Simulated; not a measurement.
# RbCo2Se2: which magnetic order is lowest, part 2 of 2

Aim: find out whether RbCo2Se2 carries moments, and which collinear order costs least.

Plane-wave spin-polarised DFT; first run at PBE with U = 3.5 eV on Co d; each input names its own settings.

So far, largest site moment (μB): step 3 (order 2, typed as antiferro q=(0,1/2,0) +−+−) 1.94.

### 5. Start 4: antiferro q=(0,0,1/2) +−+−

Level of this step: PBE with U = 3.5 eV on Co d; plane-wave spin-polarised DFT, collinear, PAW, self-consistent single point; PAW set soft_1.

A self-consistent run from these starting moments shows which magnetic state they lead to.

The shells start from the occupation matrices of the lowest run so far, in the hope that the orders share one orbital state.

The cell is doubled to 10 atoms to hold this order.

This run holds the same structure in another cell (b 15.012 → 7.506 Å, c 7.506 → 15.012 Å).

input.yaml reads:

```yaml
crystal:
  lattice:
    - [-1.958715, 1.958715, 6.976112]
    - [1.958715, -1.958715, 6.976112]
    - [3.91743, 3.91743, -13.952224]
  atoms:
    - { symbol: Rb, position: [0.0, 0.0, 0.0] }
    - { symbol: Rb, position: [0.0, 0.0, 0.5] }
    - { symbol: Co, position: [0.75, 0.25, 0.25], spin: 3.0 }
    - { symbol: Co, position: [0.75, 0.25, 0.75], spin: -3.0 }
    - { symbol: Co, position: [0.25, 0.75, 0.25], spin: 3.0 }
    - { symbol: Co, position: [0.25, 0.75, 0.75], spin: -3.0 }
    - { symbol: Se, position: [0.344085, 0.344085, 0.0] }
    - { symbol: Se, position: [0.344085, 0.344085, 0.5] }
    - { symbol: Se, position: [0.655915, 0.655915, 0.0] }
    - { symbol: Se, position: [0.655915, 0.655915, 0.5] }
magnetization:
  spin_polarized: true
kpoints:
  mp_grid: { grid: [8, 8, 4] }
hamiltonian:
  xc: pbe
  hubbard:
    occupation_matrices:
      a1_more:
        matrix:
          - [0.9803, 0.0046, 0.0, 0.0013, 0.0]
          - [0.0046, 0.977, 0.0, 0.0065, 0.0]
          - [0.0, 0.0, 0.9774, 0.0, 0.0028]
          - [0.0013, 0.0065, 0.0, 0.9654, 0.0]
          - [0.0, 0.0, 0.0028, 0.0, 0.9828]
      a1_less:
        matrix:
          - [0.9448, -0.0777, 0.0, -0.0242, 0.0]
          - [-0.0777, 0.2082, 0.0, -0.2203, 0.0]
          - [0.0, 0.0, 0.4566, 0.0, 0.31]
          - [-0.0242, -0.2203, 0.0, 0.8565, 0.0]
          - [0.0, 0.0, 0.31, 0.0, 0.415]
      a2_more:
        matrix:
          - [0.9803, 0.0046, 0.0, 0.0013, 0.0]
          - [0.0046, 0.977, 0.0, 0.0065, 0.0]
          - [0.0, 0.0, 0.9774, 0.0, 0.0028]
          - [0.0013, 0.0065, 0.0, 0.9654, 0.0]
          - [0.0, 0.0, 0.0028, 0.0, 0.9828]
      a2_less:
        matrix:
          - [0.9448, -0.0777, 0.0, -0.0242, 0.0]
          - [-0.0777, 0.2082, 0.0, -0.2203, 0.0]
          - [0.0, 0.0, 0.4566, 0.0, 0.31]
          - [-0.0242, -0.2203, 0.0, 0.8565, 0.0]
          - [0.0, 0.0, 0.31, 0.0, 0.415]
    sites:
      - { site: 2, l: d, u_eff: 3.5, starting_ns: [{ spin: up, occupation_matrix: a1_more }, { spin: down, occupation_matrix: a1_less }] }
      - { site: 3, l: d, u_eff: 3.5, starting_ns: [{ spin: up, occupation_matrix: a1_less }, { spin: down, occupation_matrix: a1_more }] }
      - { site: 4, l: d, u_eff: 3.5, starting_ns: [{ spin: up, occupation_matrix: a2_more }, { spin: down, occupation_matrix: a2_less }] }
      - { site: 5, l: d, u_eff: 3.5, starting_ns: [{ spin: up, occupation_matrix: a2_less }, { spin: down, occupation_matrix: a2_more }] }
    projectors: ortho-atomic
  pseudopotentials: { kind: paw, paw: { folder: soft_1 } }
scf:
  occupations: { method: fermi_dirac, width: 0.05 }
  lower_state_search: "off"
checkpoint:
  write: ground.run
  compress: false
  write_wavefunctions: false
  write_every: 100000
```

Run with:

```
> dft run input.yaml --threads 4 --pin off --max-ram 8192MiB --backend cpu --events-out ev --progress --plain --runs-dir out
```

Numbers of over 12 decimals in the logs are rounded to 6 here.

The program printed:

```text
[...]
Crystal: 10 atoms, lattice volume = 214.114 Å³
Basis set: ecut = 420 eV, 4217 PW (Γ), FFT grids on a1+a2+a3, a2, −a1+a2
Bands: 98, of which v1, the nominal top of the filled ones, is band 75 counted from 1 (74 counted from 0)
Symmetry: 2 space group operations
k-points: 132 of 256
[...]
Starting moments: Σ|m| = 12 μB on 4 of 10 sites
[...]
--- Specified on-site occupations, and those of the state reported ---
  electrons in the specified blocks: 31.0560 specified, 31.1717 found
  site 2 (l=d) ↓: largest change of an orbital's occupation 0.6787; electrons 2.8811 specified, 2.9230 found; spectral distance 0.0530
[...]
site 3 (l=d) ↑: largest change of an orbital's occupation 0.6787; electrons 2.8811 specified, 2.9230 found; spectral distance 0.0530
[...]
Occupation matrices written to <dir>
[key lines of the parts left out:]
SCF converged after 79 iterations
Magnetization: 0.0000 μB (75.0000 up, 75.0000 down)
Free energy (F): -48912.978866 eV
Fermi energy:    10.125822 eV
```

The job ended after 6.3 min (4 threads of Arm Neoverse V1, shared host; peak memory 3.7 GiB).

The program warns that the typed orbital occupations were not kept in this run.

The run ends antiferromagnetic, with moments up to 1.88 μB.

### 6. Order 5, typed as antiferro q=(0,1/2,0) +−+−

A self-consistent run from these starting moments shows which magnetic state they lead to.

An open shell under U can end in several orbital states, so this order is run again from the occupation matrices of the lowest run so far.

input.yaml reads:

```yaml
crystal:
  lattice:
    - [-1.958715, 1.958715, 6.976112]
    - [3.91743, -3.91743, 13.952224]
    - [1.958715, 1.958715, -6.976112]
  atoms:
    - { symbol: Rb, position: [0.0, 0.0, 0.0] }
    - { symbol: Rb, position: [0.0, 0.5, 0.0] }
    - { symbol: Co, position: [0.75, 0.125, 0.5], spin: 3.0 }
    - { symbol: Co, position: [0.75, 0.625, 0.5], spin: -3.0 }
    - { symbol: Co, position: [0.25, 0.375, 0.5], spin: 3.0 }
    - { symbol: Co, position: [0.25, 0.875, 0.5], spin: -3.0 }
    - { symbol: Se, position: [0.344085, 0.1720425, 0.0] }
    - { symbol: Se, position: [0.344085, 0.6720425, 0.0] }
    - { symbol: Se, position: [0.655915, 0.3279575, 0.0] }
    - { symbol: Se, position: [0.655915, 0.8279575, 0.0] }
magnetization:
  spin_polarized: true
kpoints:
  mp_grid: { grid: [8, 4, 8] }
hamiltonian:
  xc: pbe
  hubbard:
    occupation_matrices:
      a1_more:
        matrix:
          - [0.9788, 0.0, 0.0059, 0.0025, 0.0025]
          - [0.0, 0.9767, -0.0009, 0.0012, -0.0002]
          - [0.0059, -0.0009, 0.9613, 0.0041, 0.0016]
          - [0.0025, 0.0012, 0.0041, 0.9762, -0.0047]
          - [0.0025, -0.0002, 0.0016, -0.0047, 0.9769]
      a1_less:
        matrix:
          - [0.8792, 0.0453, -0.1417, -0.1802, 0.0773]
          - [0.0453, 0.1816, 0.1099, -0.0784, -0.0344]
          - [-0.1417, 0.1099, 0.6445, -0.1551, 0.0489]
          - [-0.1802, -0.0784, -0.1551, 0.4009, 0.2716]
          - [0.0773, -0.0344, 0.0489, 0.2716, 0.8168]
      a2_more:
        matrix:
          - [0.9788, 0.0, 0.0059, 0.0025, 0.0025]
          - [0.0, 0.9767, -0.0009, 0.0012, -0.0002]
          - [0.0059, -0.0009, 0.9613, 0.0041, 0.0016]
          - [0.0025, 0.0012, 0.0041, 0.9762, -0.0047]
          - [0.0025, -0.0002, 0.0016, -0.0047, 0.9769]
      a2_less:
        matrix:
          - [0.8792, 0.0453, -0.1417, -0.1802, 0.0773]
          - [0.0453, 0.1816, 0.1099, -0.0784, -0.0344]
          - [-0.1417, 0.1099, 0.6445, -0.1551, 0.0489]
          - [-0.1802, -0.0784, -0.1551, 0.4009, 0.2716]
          - [0.0773, -0.0344, 0.0489, 0.2716, 0.8168]
    sites:
      - { site: 2, l: d, u_eff: 3.5, starting_ns: [{ spin: up, occupation_matrix: a1_more }, { spin: down, occupation_matrix: a1_less }] }
      - { site: 3, l: d, u_eff: 3.5, starting_ns: [{ spin: up, occupation_matrix: a1_less }, { spin: down, occupation_matrix: a1_more }] }
      - { site: 4, l: d, u_eff: 3.5, starting_ns: [{ spin: up, occupation_matrix: a2_more }, { spin: down, occupation_matrix: a2_less }] }
      - { site: 5, l: d, u_eff: 3.5, starting_ns: [{ spin: up, occupation_matrix: a2_less }, { spin: down, occupation_matrix: a2_more }] }
    projectors: ortho-atomic
  pseudopotentials: { kind: paw, paw: { folder: soft_1 } }
scf:
  occupations: { method: fermi_dirac, width: 0.05 }
  lower_state_search: "off"
checkpoint:
  write: ground.run
  compress: false
  write_wavefunctions: false
  write_every: 100000
```

The program printed:

```text
[...]
Crystal: 10 atoms, lattice volume = 214.114 Å³
Basis set: ecut = 420 eV, 4229 PW (Γ), FFT grids on a1+a3, a2+2a3, a3
Bands: 98, of which v1, the nominal top of the filled ones, is band 75 counted from 1 (74 counted from 0)
Symmetry: 2 space group operations
k-points: 132 of 256
[...]
Starting moments: Σ|m| = 12 μB on 4 of 10 sites
[...]
Free energy (F): -48912.921807 eV
[...]
Internal energy: -48912.901720 eV  (E = F + TS)
E sigma→0 (E₀):  -48912.911764 eV
Entropy (-TS):   -0.020088 eV (-2.009 meV/atom)
Fermi energy:    10.014138 eV
[...]
--- Specified on-site occupations, and those of the state reported ---
  electrons in the specified blocks: 31.1716 specified, 31.1976 found
[...]
Occupation matrices written to <dir>
[key lines of the parts left out:]
SCF converged after 39 iterations
Magnetization: 0.0000 μB (75.0000 up, 75.0000 down)
```

It took 2.7 min on 4 threads; peak memory 3.7 GiB.

The run ends antiferromagnetic, with moments up to 1.88 μB.

It lies 35.8 meV an atom below the earlier run of this order.

Between step 3 and this run (lower state search off and start orbitals matrices of the lowest run) the value for the largest site moment moves from 1.94 μB to 1.88 μB (-3 %).

### 7. Ranking

Lowest of the starts tried; no proof of the ground state. Ranking, by row:

| typed order | final state | order kept | energy over the lowest (meV an atom) | energy (meV a magnetic atom) | largest moment (μB) | net moment (μB a cell) | atoms |
| --- | --- | --- | --- | --- | --- | --- | --- |
| antiferro q=(0,0,1/2) +-+- | antiferromagnetic | yes | 0 | 0 | 1.876 | 0 | 10 |
| antiferro q=(0,1/2,0) +-+- | antiferromagnetic | yes | 5.706 | 14.27 | 1.88 | 0 | 10 |

### 8. Summary of results

| Item | Value |
| --- | --- |
| lowest state found | antiferromagnetic (typed antiferro q=(0,0,1/2) +−+−) |
| largest site moment in that state | 1.88 μB |
| net moment a cell in that state | 0 μB |
| next state | antiferromagnetic, 14.3 meV a magnetic atom higher |

**Reading.** Of the runs that finished, the antiferromagnetic state from the start «antiferro q=(0,0,1/2) +−+−» lies lowest, with moments up to 1.88 μB, 14 meV a magnetic atom below the next, another antiferromagnetic state. The moments on Co change by no more than 1 % between the orders, so they keep their size. Some runs did not keep the orbital occupations they were started from; how far that moves their energies was not tested. Not in the ranking, since the run did not finish: «ferro ++» and «antiferro +−».

What this leaves open: Only free energies at a smearing of 0.05 eV are compared; with states at the Fermi level the differences shift at zero width. Only 2 distinct end states were reached, which is no proof of the ground state: further patterns and wavevectors are not in the ranking. The cell is a computed entry of a database, at its computed volume; whether it is the phase that this substance takes at low temperature was not checked, so the results belong to this structure alone. The program's own search for lower states was off in the run that this rests on.

[Logs and program files are shortened in this print: banners, set-up blocks, solver, clock and traceback lines can be left out without a mark of their own.]

[Logs are printed without paths, hosts, clocks, repeated set-up lines and the standing remarks that a program may print on its own settings, such as how far it seeks lower states.]

[Hosts, paths, dates, database ids (printed as entryN), source tags and the programs' standing remarks are cut or masked in the printed files.]

[Where a cell is said to come from a database of computed structures, the database is the Materials Project.]
